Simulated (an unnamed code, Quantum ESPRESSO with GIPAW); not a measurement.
# Shieldings and field gradients in InF3

The task is to compute NMR shifts of InF3 site by site and to simulate its spectra.

What was measured: 19F isotropic shift -209.2 ppm, in “NMR shieldings from density functional perturbation theory: GIPAW versus all-electron calculations” (2016; arXiv:1609.03770), quoting earlier work. 19F isotropic shift -206.2 ppm, in “NMR parameters in alkali, alkaline earth and rare earth fluorides from first principle calculations” (2011; arXiv:1105.1645), quoting earlier work. Shifts are on the scales named with the reference lines below.

Program: Quantum ESPRESSO with GIPAW 8.0dev (patched build). Level of theory: DFT, PBEsol, plane-wave PAW (pslibrary 1.0.0 recipes), scalar-relativistic, GIPAW; a patched development version of the program. Results are calculated unless marked as measured.

This is a report of a sequence of runs, with most program output left out.

**1. Set-up**

Symmetry: R-3c, No. 167, trigonal system. Conventional cell: a = 5.410 Å, b = 5.410 Å, c = 14.378 Å, α = 90.00°, β = 90.00°, γ = 120.00°. Nearest to In lie 6 F at 2.08 Å. Nearest to F lie 2 In at 2.08 Å. Farther neighbours and most contacts between anions are not listed.

The cell is an entry of the Crystallography Open Database.

This structure had its atoms relaxed beforehand (DFT, PBEsol, plane-wave PAW (pslibrary 1.0.0 recipes), Quantum ESPRESSO with GIPAW), starting from the database entry, since shieldings follow bond lengths closely.

**2. Ground state**

The shielding is a linear response of the occupied states, which this run provides. It is converged far beyond what an energy needs, since the response uses the wavefunctions themselves. No empty states are asked for: the response is solved without them. The mesh has a spacing of 0.29 Å⁻¹ at most. The PAW files were made with ld1.x from the pslibrary 1.0.0 recipes, with GIPAW reconstruction switched on (the recipe of F slightly mended, as the packaged one fails to give a sound file).

Contents of scf.in:

```
&control
  calculation = 'scf'
  prefix = 'x'
  outdir = './tmp/'
  pseudo_dir = './'
/
&system
  ibrav = 0
  nat = 8
  ntyp = 2
  ecutwfc = 55
  ecutrho = 330
  nbnd = 34
/
&electrons
  conv_thr = 1.0d-10
  mixing_beta = 0.7
  electron_maxstep = 100
/
ATOMIC_SPECIES
  In 114.818 In.pbesol-dn-kjpaw_psl.1.0.0-gipaw.UPF
  F 18.998 F.pbesol-n-kjpaw_psl.1.0.0-gipaw.UPF
CELL_PARAMETERS angstrom
  2.70515000 1.56181908 4.79250000
  -2.70515000 1.56181908 4.79250000
  0.00000000 -3.12363816 4.79250000
ATOMIC_POSITIONS crystal
  In 0.00000000 -0.00000000 0.00000000
  In 0.50000000 0.50000000 0.50000000
  F 0.87627582 0.25000000 0.62372418
  F 0.25000000 0.62372418 0.87627582
  F 0.62372418 0.87627582 0.25000000
  F 0.12372418 0.75000000 0.37627582
  F 0.75000000 0.37627582 0.12372418
  F 0.37627582 0.12372418 0.75000000
K_POINTS automatic
  5 5 5 0 0 0
```

The run is started by

```
$ mpirun -np 4 pw.x -nk 4 -in scf.in > scf.out
```

It converged in 11 cycles to an estimated accuracy of 9e-13 Ry, on 19 irreducible k-points.

**3. Magnetic response**

The job finds the current that a weak uniform field induces (applied as a long wave, q_gipaw) and the field that this current makes at each nucleus. On atoms with p or d valence electrons much of the paramagnetic part arises close to the nucleus, where the PAW partial waves rebuild the true states. pawproj makes the reconstruction use the PAW data sets' own projectors.

Contents of nmr.in:

```
&inputgipaw
  job = 'nmr'
  prefix = 'x'
  tmp_dir = './tmp/'
  restart_mode = 'from_scratch'
  verbosity = 'low'
  q_gipaw = 0.01
  spline_ps = .true.
  conv_threshold = 1.0d-11
  use_nmr_macroscopic_shape = .false.
  pawproj(1) = .true.
  pawproj(2) = .true.
/
```

The run is started by

```
$ mpirun -np 4 gipaw.x -in nmr.in > nmr.out
```

The f-sum rule is met to 0.016 of 56.1 (0.03 %). Converged shieldings require that this miss be small, but a small miss does not prove them. gipaw.x warns that with these symmetry operations the susceptibility and the shape term are unreliable; the other terms are not touched.

From the symmetric part of each tensor, with principal values σ11 ≤ σ22 ≤ σ33: σ_iso is their mean, the span is σ33 − σ11 and the skew 3(σ_iso − σ22)/span. (gipaw.x prints an anisotropy in another convention.)

| site | atom no. | atoms in cell | σ_iso (ppm) | span (ppm) | skew |
| --- | --- | --- | --- | --- | --- |
| In | 1 | 2 | 3618 | 1 | 1.00 |
| F | 3 | 6 | 340.5 | 93.1 | 0.78 |

The macroscopic shape term is switched off. For a spherical sample the valence susceptibility of this run would add about 8 ppm to every site, a rough estimate, since the susceptibility converges slowly and lacks part of the PAW terms, above all in hexagonal and trigonal cells. Differences within the crystal don't depend on it, but shieldings of different compounds can't be compared to better than a few ppm without it.

An axis of order three or more runs through In, so two principal values coincide and the skew is ±1. In this run the largest span is that of F (site symmetry 2), with principal values 306.1, 316.2 and 399.1 ppm.

**4. Quadrupolar couplings**

115In has a quadrupole moment, which couples to the field gradient and broadens the lines. The gradient is a property of the ground-state density and needs no response; it is taken from a second code that counts the whole PAW charge. C_Q = eQV_zz/h, with Q = 0.772 barn for 115In.

This step: DFT, PBEsol, plane-wave PAW, default files (PAW set soft_2), scalar-relativistic, field gradients (unnamed code), on the same atoms.

Contents of input.yaml:

```yaml
crystal:
  lattice:
    - [2.70515, 1.5618190807, 4.7925]
    - [-2.70515, 1.5618190807, 4.7925]
    - [0.0, -3.1236381614, 4.7925]
  atoms:
    - { symbol: In, position: [0.0, 0.0, 0.0] }
    - { symbol: In, position: [0.5, 0.5, 0.5] }
    - { symbol: F, position: [0.8762758245, 0.25, 0.6237241755] }
    - { symbol: F, position: [0.25, 0.6237241755, 0.8762758245] }
    - { symbol: F, position: [0.6237241755, 0.8762758245, 0.25] }
    - { symbol: F, position: [0.1237241755, 0.75, 0.3762758245] }
    - { symbol: F, position: [0.75, 0.3762758245, 0.1237241755] }
    - { symbol: F, position: [0.3762758245, 0.1237241755, 0.75] }
kpoints:
  mp_grid: { grid: [5, 5, 5] }
scf:
  occupations: { method: fixed }
hamiltonian:
  xc: pbesol
  pseudopotentials: { kind: paw, frozen_core: stored }
output:
  forces: false
  stress: false
  efg: { quadrupole_moments_barn: { In: 0.772 } }
```

The run is started by

```
$ dft run input.yaml --threads 4 --pin off --max-ram 8192MiB --backend cpu --events-out ev --progress --plain --runs-dir out
```

The job ended after 1.8 s (4 threads; peak memory 0.44 GiB; 6.3 s of CPU time).

Among nuclei of half-integer spin the second-order effect is largest for 115In on In (spin 9/2, C_Q -7.10 MHz): at 9.4 T it moves the centre of gravity of the MAS line by -9.0 ppm from δ_iso, and by a quarter of that at twice the field, by δ_Q = −(3/40)(C_Q/ν0)²(1 + η²/3)[I(I+1) − 3/4]/[I²(2I−1)²] × 10⁶ ppm with ν0 = 88.2 MHz.

**5. From shieldings to shifts**

Spectra are read against a reference compound, and shifts rise as shieldings fall. A slope other than one corrects for the functional's tendency to overstate or understate differences of shielding.

To turn shieldings into shifts, lines fitted to measured solids are used. 19F: δ = (89.4 − σ) / 1.274, zero at CFCl3, fitted to 13 measured values, from BaF2, BaLiF3, CdF2, K3YF6, KF, LiF, MgF2, NaF and YF3 and others, with a scatter of 6.7 ppm r.m.s. (this compound left out) (CaF2, LaF3 and ScF3 fall off this line, as semilocal functionals put their cations' empty d or f shells too low, and are left out), on σ without the shape term. Kinds of site that fitted badly were split off after the misses were seen, so the scatter is that of the points kept.

Covalently bonded atoms count as neighbours within 1.18 times the sum of their radii. Otherwise a cation's neighbours lie within 1.2 times its shortest bond (1.3 for large cations, each anion's radius taken off where they differ), and an anion's are the cations that count it.

| site | atom no. | atoms in cell | surroundings | bonds (Å) | δ_iso (ppm) | C_Q (MHz) | η_Q |
| --- | --- | --- | --- | --- | --- | --- | --- |
| In | 1 | 2 | InF6 | 2.084 | - | -7.10 | 0.00 |
| F | 3 | 6 | bound to In2 | 2.084 | -197.1 | - | - |

Simulated spectrum, 19F MAS at 60 kHz, 11.7 T (468.9 MHz), lines broadened by 2 ppm; rigid lattice, with dipolar and J couplings left out: a single narrow line at -197.1 ppm.

**6. What the settings change**

Each row names what was changed: the structure as given shows what the relaxation did; another functional shows how far the paramagnetic term hangs on the exchange-correlation form; another cutoff tests the basis; another mesh tests the sampling of the zone.

Changes of σ_iso (ppm) against the run above (PBEsol, cutoffs 55 and 330 Ry, mesh 5×5×5). A run is marked as doubtful where the f-sum miss passes 0.015 electrons, or that much for each three atoms in larger cells (with Tl, Pb, Hg, Bi or Sn a third of that, or a mesh spacing over 0.26 Å⁻¹), or where the susceptibility is unphysically large.

| run | f-sum miss | In | F |
| --- | --- | --- | --- |
| structure as given | 0.017 | -38.2 | +12.7 |
| LDA | 0.016 | -52.2 | -9.5 |
| cutoffs 40 and 320 Ry (marked) | 0.087 | -1.3 | -0.0 |
| mesh 3×3×3 (coarse on purpose) | 0.022 | -1.3 | -3.0 |

The largest move is -52.2 ppm, on In, from LDA.

**7. Calculated and measured**

| quantity | site | measured | calculated | difference |
| --- | --- | --- | --- | --- |
| 19F isotropic shift (ppm) | F | -209.2 | -197.1 | +12.1 |
| 19F isotropic shift (ppm) | F | -206.2 | -197.1 | +9.1 |

**8. Results**

- 19F shift: -197.1 ppm
- 115In shielding without shape term: 3618 ppm
- 115In size of C_Q: 7.10 MHz

**Reading.** 19F has one site (bound to In2), with isotropic shift -197.1 ppm. Verdict on the shifts: 19F fair, missed by 12.1 ppm at most, 1.8 times the scatter of its line. A finer mesh and a higher cutoff were not carried through on these files. The run with mesh 3×3×3 is off by 3.0 ppm on F. The largest change with the functional is 52.2 ppm in absolute shielding; part of that drops out once each functional has its own reference line. Spin-orbit coupling is missing, which matters for In and for the light atoms bound to such centres; it can also move field gradients at such atoms, by some per cent and up to a factor of two. The scalar-relativistic files are used with non-relativistic response operators, which weighs most on the heavy atoms' own shieldings. This build of gipaw.x prints that it is not audited and that its numbers are no references by themselves. It also reports spline_ps as false although the input sets it; why was not traced. The field gradients use PAW files made for PBE. Without spin-orbit coupling, gradients at and beside the heavy atoms are unsure.

[Logs are printed without paths, hosts, clocks, repeated set-up lines and the standing remarks that a program may print on its own settings, such as how far it seeks lower states.]

[Hosts, paths, dates, database ids (printed as entryN), source tags and the programs' standing remarks are cut or masked in the printed files.]

[Where no reference line passes its bar on scatter, no shift is given, so a measured shift of this compound may stand uncompared.]
